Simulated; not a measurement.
# Charge state +2 of V_O in MgO (Fm-3m), part 2 of 2

One charge state (+2) of a vacancy in MgO (Fm-3m), run in a cell of 54 host atoms with 1 O taken out.

Plane-wave PAW DFT, r2SCAN; relaxation and single points of a defect supercell at fixed charge in a uniform background.

So far: The structure; Relaxing the atoms, r2SCAN.

## (3) Single point on the relaxed structure

Level of this step: plane-wave PAW DFT, r2SCAN; single point of a charged defect supercell on the structure relaxed with r2SCAN; PAW set soft_1.

The relaxed structure is kept and the sampling changed to a 2×2×2 shifted mesh. This run also reports how far each state near the gap is spread.

The sampling is now a 2×2×2 shifted mesh.

File qp2.point/input.yaml:

```yaml
crystal:
  checkpoint: "../qp2.relax.run"
  host: checkpoint
total_charge: 2
basis:
  ecutwfc: 500
  xc_grid: 2
hamiltonian:
  xc: r2scan
  pseudopotentials: { kind: paw, paw: { folder: soft_1 } }
kpoints:
  mp_grid: { grid: [2, 2, 2], shift: [0.5, 0.5, 0.5] }
scf:
  occupations: { method: fermi_dirac, width: 0.01 }
  max_iter: 60
output:
  forces: true
  eigenvalues: true
  charged_corrections:
    epsilon: 3.24
    static_epsilon: 10.37
    defect_position: [0.5, 0.5, 0.5]
  eigenstates: { localisation: true }
  populations: true
  band_densities: [{ bands: [v1, v1] }, { bands: [c1, c1] }]
  write_density: true
  write_potential: true
  volumetric_format: npy
checkpoint:
  read: "../qp2.relax.run"
  write: "../qp2.point.run"
  compress: false
  write_wavefunctions: false
  write_every: 100000
```

Run with:

```
> dft run input.yaml --threads 4 --pin off --max-ram 7536MiB --backend cpu --events-out ev --progress --plain --runs-dir out
```

Numbers of over 12 decimals in the logs are rounded to 6 here.

What it wrote:

```text
[...]
crystal.checkpoint: the structure is that of <dir>, a `relax` run, at its step 5: its result, under r2scan at a charge of 2 e; 53 atoms read, 0 with a starting moment; crystal.structure_sha256 for this input is
[...]
Crystal: 53 atoms, lattice volume = 525.742 Å³
Basis set: ecut = 500 eV, 13371 PW (Γ), exchange–correlation on 144×144×144 points (8 copies of the dense FFT grid, shifted against one another)
Bands: 265, of which v1, the nominal top of the filled ones, is band 212 counted from 1 (211 counted from 0)
Symmetry: 1 space group operations
[...]
k-points: 4 of 8 (time reversal used)
[...]
SCF iter   7: F=-66900.679270 eV  HF=-66900.679270 eV  |F-HF|=2.63e-9  |Δ(HF+E_count)|=   4.42e-9  Δρ=1.35e-6  dr2=8.60e-9  dr2_τ=5.91e-10  ethr=2.36e-11  ⟨swp⟩=10.2  Hψ=6455  notcnv=0
SCF 1 converged in 7 iterations: F = -66900.679270 eV  dr2 = 8.60e-9
[...]
SCF converged after 7 iterations
Free energy (F): -66900.679270 eV
[...]
Internal energy: -66900.679270 eV  (E = F + TS)
E sigma→0 (E₀):  -66900.679270 eV
Fermi energy:    8.506209 eV
[...]
--- Forces (eV/Å), atoms counted from 1 ---
  atom   1  Mg     0.00054038     0.00137131     0.00012458
  atom   2  O     -0.00152769    -0.00266156    -0.00270707
  [... 7 atoms left out ...]
  atom  10  O      0.00828908    -0.01138557    -0.01211118
  [... 15 atoms left out ...]
  atom  26  O     -0.01070468    -0.00930483     0.00675216
  [... 1 atom left out ...]
  atom  28  Mg    -0.00402073    -0.00340994     0.03999871
  [... 2 atoms left out ...]
  atom  31  O     -0.00006305    -0.00402613     0.00384001
  atom  32  Mg    -0.00205415     0.03569699    -0.00398209
  atom  33  O      0.00986969    -0.00572597     0.00826978
  atom  34  Mg    -0.03776464     0.00340169     0.00246421
  [... 9 atoms left out ...]
  atom  44  Mg     0.03699755    -0.00503173    -0.00304940
  [... 1 atom left out ...]
  atom  46  Mg     0.00206842    -0.03592168     0.00258646
  [... 3 atoms left out ...]
  atom  50  Mg     0.00269214     0.00321125    -0.03714768
  [... 3 atoms left out ...]
  max |Σ_I F_I| component: 6.27e-3 eV/Å
--- Charged-cell corrections in eV (Makov–Payne, q = +2.000 e, ε = 3.240 of the electrons, 10.370 with the ions) ---
[...]
E_corr1          = +3.180915  (monopole, q²α_M/2εL)
  F Makov-Payne    = n/a  (the rows are of the electrons' constant alone; dft place-levels tells what screens the charge)
[...]
--- Band table (eV) ---
[...]
[... further k-points left out ...]
--- Löwdin populations: 53 sites ---
  site symbol       q [e]
     0     Mg      8.4236
     1      O      7.4033
  [... 7 atoms left out ...]
     9      O      7.3902
  [... 15 atoms left out ...]
    25      O      7.3902
  [... 1 atom left out ...]
    27     Mg      8.4517
  [... 2 atoms left out ...]
    30      O      7.3904
    31     Mg      8.4517
    32      O      7.3902
    33     Mg      8.4517
  [... 9 atoms left out ...]
    43     Mg      8.4517
  [... 1 atom left out ...]
    45     Mg      8.4517
  [... 3 atoms left out ...]
    49     Mg      8.4517
  [... 3 atoms left out ...]
  spilling = 0.008673 (of n_electrons = 424.000000)
--- Band densities, each state counted as filled ---
  window                                       electrons  max residual (eV)  cut levels
  bands: [v1, v1]                               2.000000            3.9e-10           1
  bands: [c1, c1]                               2.000000             4.8e-5           0
```

Wall time 65 s (4 threads of Arm Neoverse V1, shared host); peak memory 3.5 GiB.

Under r2SCAN at a 2×2×2 shifted mesh the largest force component on this structure is 0.04 eV/Å.

From eigenstates.tsv, first k-point; energies on the run's zero. The participation number counts the atoms that a state is spread over, of 53; bands count from 0.

```
spin  band  energy (eV)  occupation  participation  largest share on  share
both   206        6.586        2.00           22.6               O53   0.08
both   207        6.586        2.00           22.6               O53   0.08
both   208        6.710        2.00           24.6                O4   0.06
both   209        6.710        2.00           24.6               O20   0.06
both   210        6.949        2.00           26.4               O51   0.06
both   211        6.949        2.00           26.4               O47   0.06
both   212       10.056        0.00           14.0              Mg32   0.10
both   213       13.121        0.00           51.6              Mg32   0.02
both   214       14.340        0.00           37.1              Mg34   0.05
both   215       14.693        0.00           18.6              Mg34   0.11
both   216       14.693        0.00           18.6              Mg28   0.11
```

Under r2SCAN at the first k-point of a 2×2×2 shifted mesh, the highest filled state is spread over 26 of 53 atoms, and the lowest empty one, 3.11 eV above it, is spread over 14 of 53 atoms.

Valence electrons by atom (Löwdin), nearest atoms first, with the excess over far atoms of the same element, which can also hold differences between inequivalent host sites (the log counts sites from 0):

```
atom  distance from the centre (Å)  electrons  excess
Mg32                          2.33      8.452   0.014
Mg50                          2.33      8.452   0.014
Mg34                          2.33      8.452   0.014
Mg44                          2.34      8.452   0.014
Mg28                          2.34      8.452   0.014
Mg46                          2.34      8.452   0.014
 O26                          2.96      7.390  -0.019
 O10                          2.96      7.390  -0.019
```

Smooth density of the highest filled band in the ac plane at fractional y = 0.500, through the centre, with atoms of O within 0.45 Å of it.

Ten steps, logarithmic in the rise over the least value, from '0' (0.00 × 1e-2 Å⁻³) to '9' (8.93 × 1e-2 Å⁻³), each cell a mean:
```
0111000001110000012320000
0233320002331000024552100
0246642002575110024786310
0247974101478641013699630
0136885200246863101479852
0013565310012564100146753
0001233210000232100013432
0000011100000011000000111
0122100000000000012210000
0245310000000000013542000
0257730000000000013774100
0026851000000000001587200
0003785100000000000168620
0001465310000000000036631
0000133210000000000013321
0000011100000000000000110
1232100001210000012211000
1355310002452000023443100
1468741002576310014676310
0258974101478752013698620
0135996300135863101478631
0012576310001453100245431
0000234310000122100012221
0000011100000000001000000
```
Columns run along a (9.1 Å), rows up along c (9.1 Å). Atoms in or near the plane, at fractional coordinates: O at (0.17, 0.17), O at (0.17, 0.50), O at (0.17, 0.83), O at (0.50, 0.17), O at (0.50, 0.83), O at (0.83, 0.17), O at (0.83, 0.50), O at (0.83, 0.83).

Smooth density of the lowest empty band in the ac plane at fractional y = 0.500, through the centre, with atoms of O within 0.45 Å of it.

Ten even steps from '_' (0.00 Å⁻³) to '@' (0.15 Å⁻³), each cell a mean:
```
__________________________________________________
__________________________________________________
____..::________________::..______________________
______::::..__________..--..______________________
________--##..________..**--______________________
________..--..__________::--______________________
__________________....____________________________
________________..::::::..________________________
______________..::==++++==::..____________________
______________..--++**####++--..__________________
________....__..--++##@@@@%%**--..____::__________
____..::==**____::==##@@@@@@##++::____==++--..____
______....==::__..--++%%@@@@%%**==..__..==::..____
__________________..--++##%%%%**==::______________
____________________..--==****++==::______________
______________________..::--==--::..______________
__________________________........________________
______________________....____________..__________
______________________..**::__________==++________
________________________====__________::++::______
________________________::..______________::::____
________________________....________________..____
__________________________________________________
__________________________________________________
```
Columns run along a (9.1 Å), rows up along c (9.1 Å). Atoms in or near the plane, at fractional coordinates: O at (0.17, 0.17), O at (0.17, 0.50), O at (0.17, 0.83), O at (0.50, 0.17), O at (0.50, 0.83), O at (0.83, 0.17), O at (0.83, 0.50), O at (0.83, 0.83).

Valence density in the ac plane at fractional y = 0.500, through the centre, with atoms of O within 0.45 Å of it. It is the smooth field of the valence electrons, not physical close to the nuclei.

Ten even steps from '0' (0.0 e/Å³) to '9' (7.6 e/Å³), each cell a mean:
```
0000000000000000000000000
0001000000010000000110000
0014410000134100000353100
0016951000159610000388300
0003772000027730000157410
0000231000002320000012210
0000000000000000000000000
0000000000000000000000000
0000000000000000000000000
0011100000000000000110000
0014410000000000001352000
0016961000000000000497200
0002772000000000000157410
0000121000000000000012200
0000000000000000000000000
0000000000000000000000000
0000000000000000000000000
0011000000111000000110000
0025410000146300001463100
0027951000149720000398300
0003762000015630000156310
0000221000001210000012100
0000000000000000000000000
0000000000000000000000000
```
Columns run along a (9.1 Å), rows up along c (9.1 Å). Atoms in or near the plane, at fractional coordinates: O at (0.17, 0.17), O at (0.17, 0.50), O at (0.17, 0.83), O at (0.50, 0.17), O at (0.50, 0.83), O at (0.83, 0.17), O at (0.83, 0.50), O at (0.83, 0.83).

From the caveats of place-levels on the r2SCAN run of this state at a 2×2×2 shifted mesh, each cut to its opening words:

- charge +2: its alignment with the host at atomic sites is doubtful: the cell is too small to show whether the defect's potential has decayed: take a larger one

## (4) Outcome

| Quantity | Value |
| --- | --- |
| charge | +2 |
| total moment | none, the run has no spin polarisation |
| energy gained in the first finished relaxation of this state as set up | 3.53 eV, from the randomly displaced start |
| largest displacement from the ideal sites | 0.20 Å |
| atoms nearest to the centre | Mg 2.33, Mg 2.33, Mg 2.33, Mg 2.34, Mg 2.34, Mg 2.34 Å |
| correction by place-levels, image charge and alignment (r2SCAN) | 0.67 eV |
| highest filled state at the first k-point | spread over 26 of 53 atoms |
| lowest empty state at the first k-point | 3.11 eV above it, spread over 14 of 53 atoms |

In words: At charge +2 the cell relaxes by 3.53 eV from its start (a figure that depends in part on that start) in its first finished relaxation; after the last one (r2SCAN) atoms stand up to 0.20 Å from the ideal sites; at the first k-point the highest filled state is spread over 26 of 53 atoms and the lowest empty one lies 3.11 eV above it. place-levels (r2SCAN) holds charge +2 at 0 μB, and puts (+2/+1) at 1.72 eV above the valence top, with a gap of 5.23 eV. The energy fell by 3.530 eV from the randomly displaced start; against the sites as typed, Mg28 ends farthest off, by 0.20 Å, once the mean shift is taken out. Against a neutral run at the same places, place-levels reads the difference in charge as narrow (0.80 Å where it is widest against the cell, wide from 1.28 Å); the carrier so read can be that of either run. What this leaves open: r2SCAN makes the gap too small and tends to spread out bound carriers.

[Logs are printed without paths, hosts, clocks, repeated set-up lines and the standing remarks that a program may print on its own settings, such as how far it seeks lower states.]

[Hosts, paths, dates, database ids (printed as entryN), source tags and the programs' standing remarks are cut or masked in the printed files.]

[A defect's name tells the site on which it was built; relaxed atoms can leave that site.]

[For some hosts the program warned that the k-mesh of the response run may be too coarse for force constants and the static dielectric constant; such warnings are not shown here.]
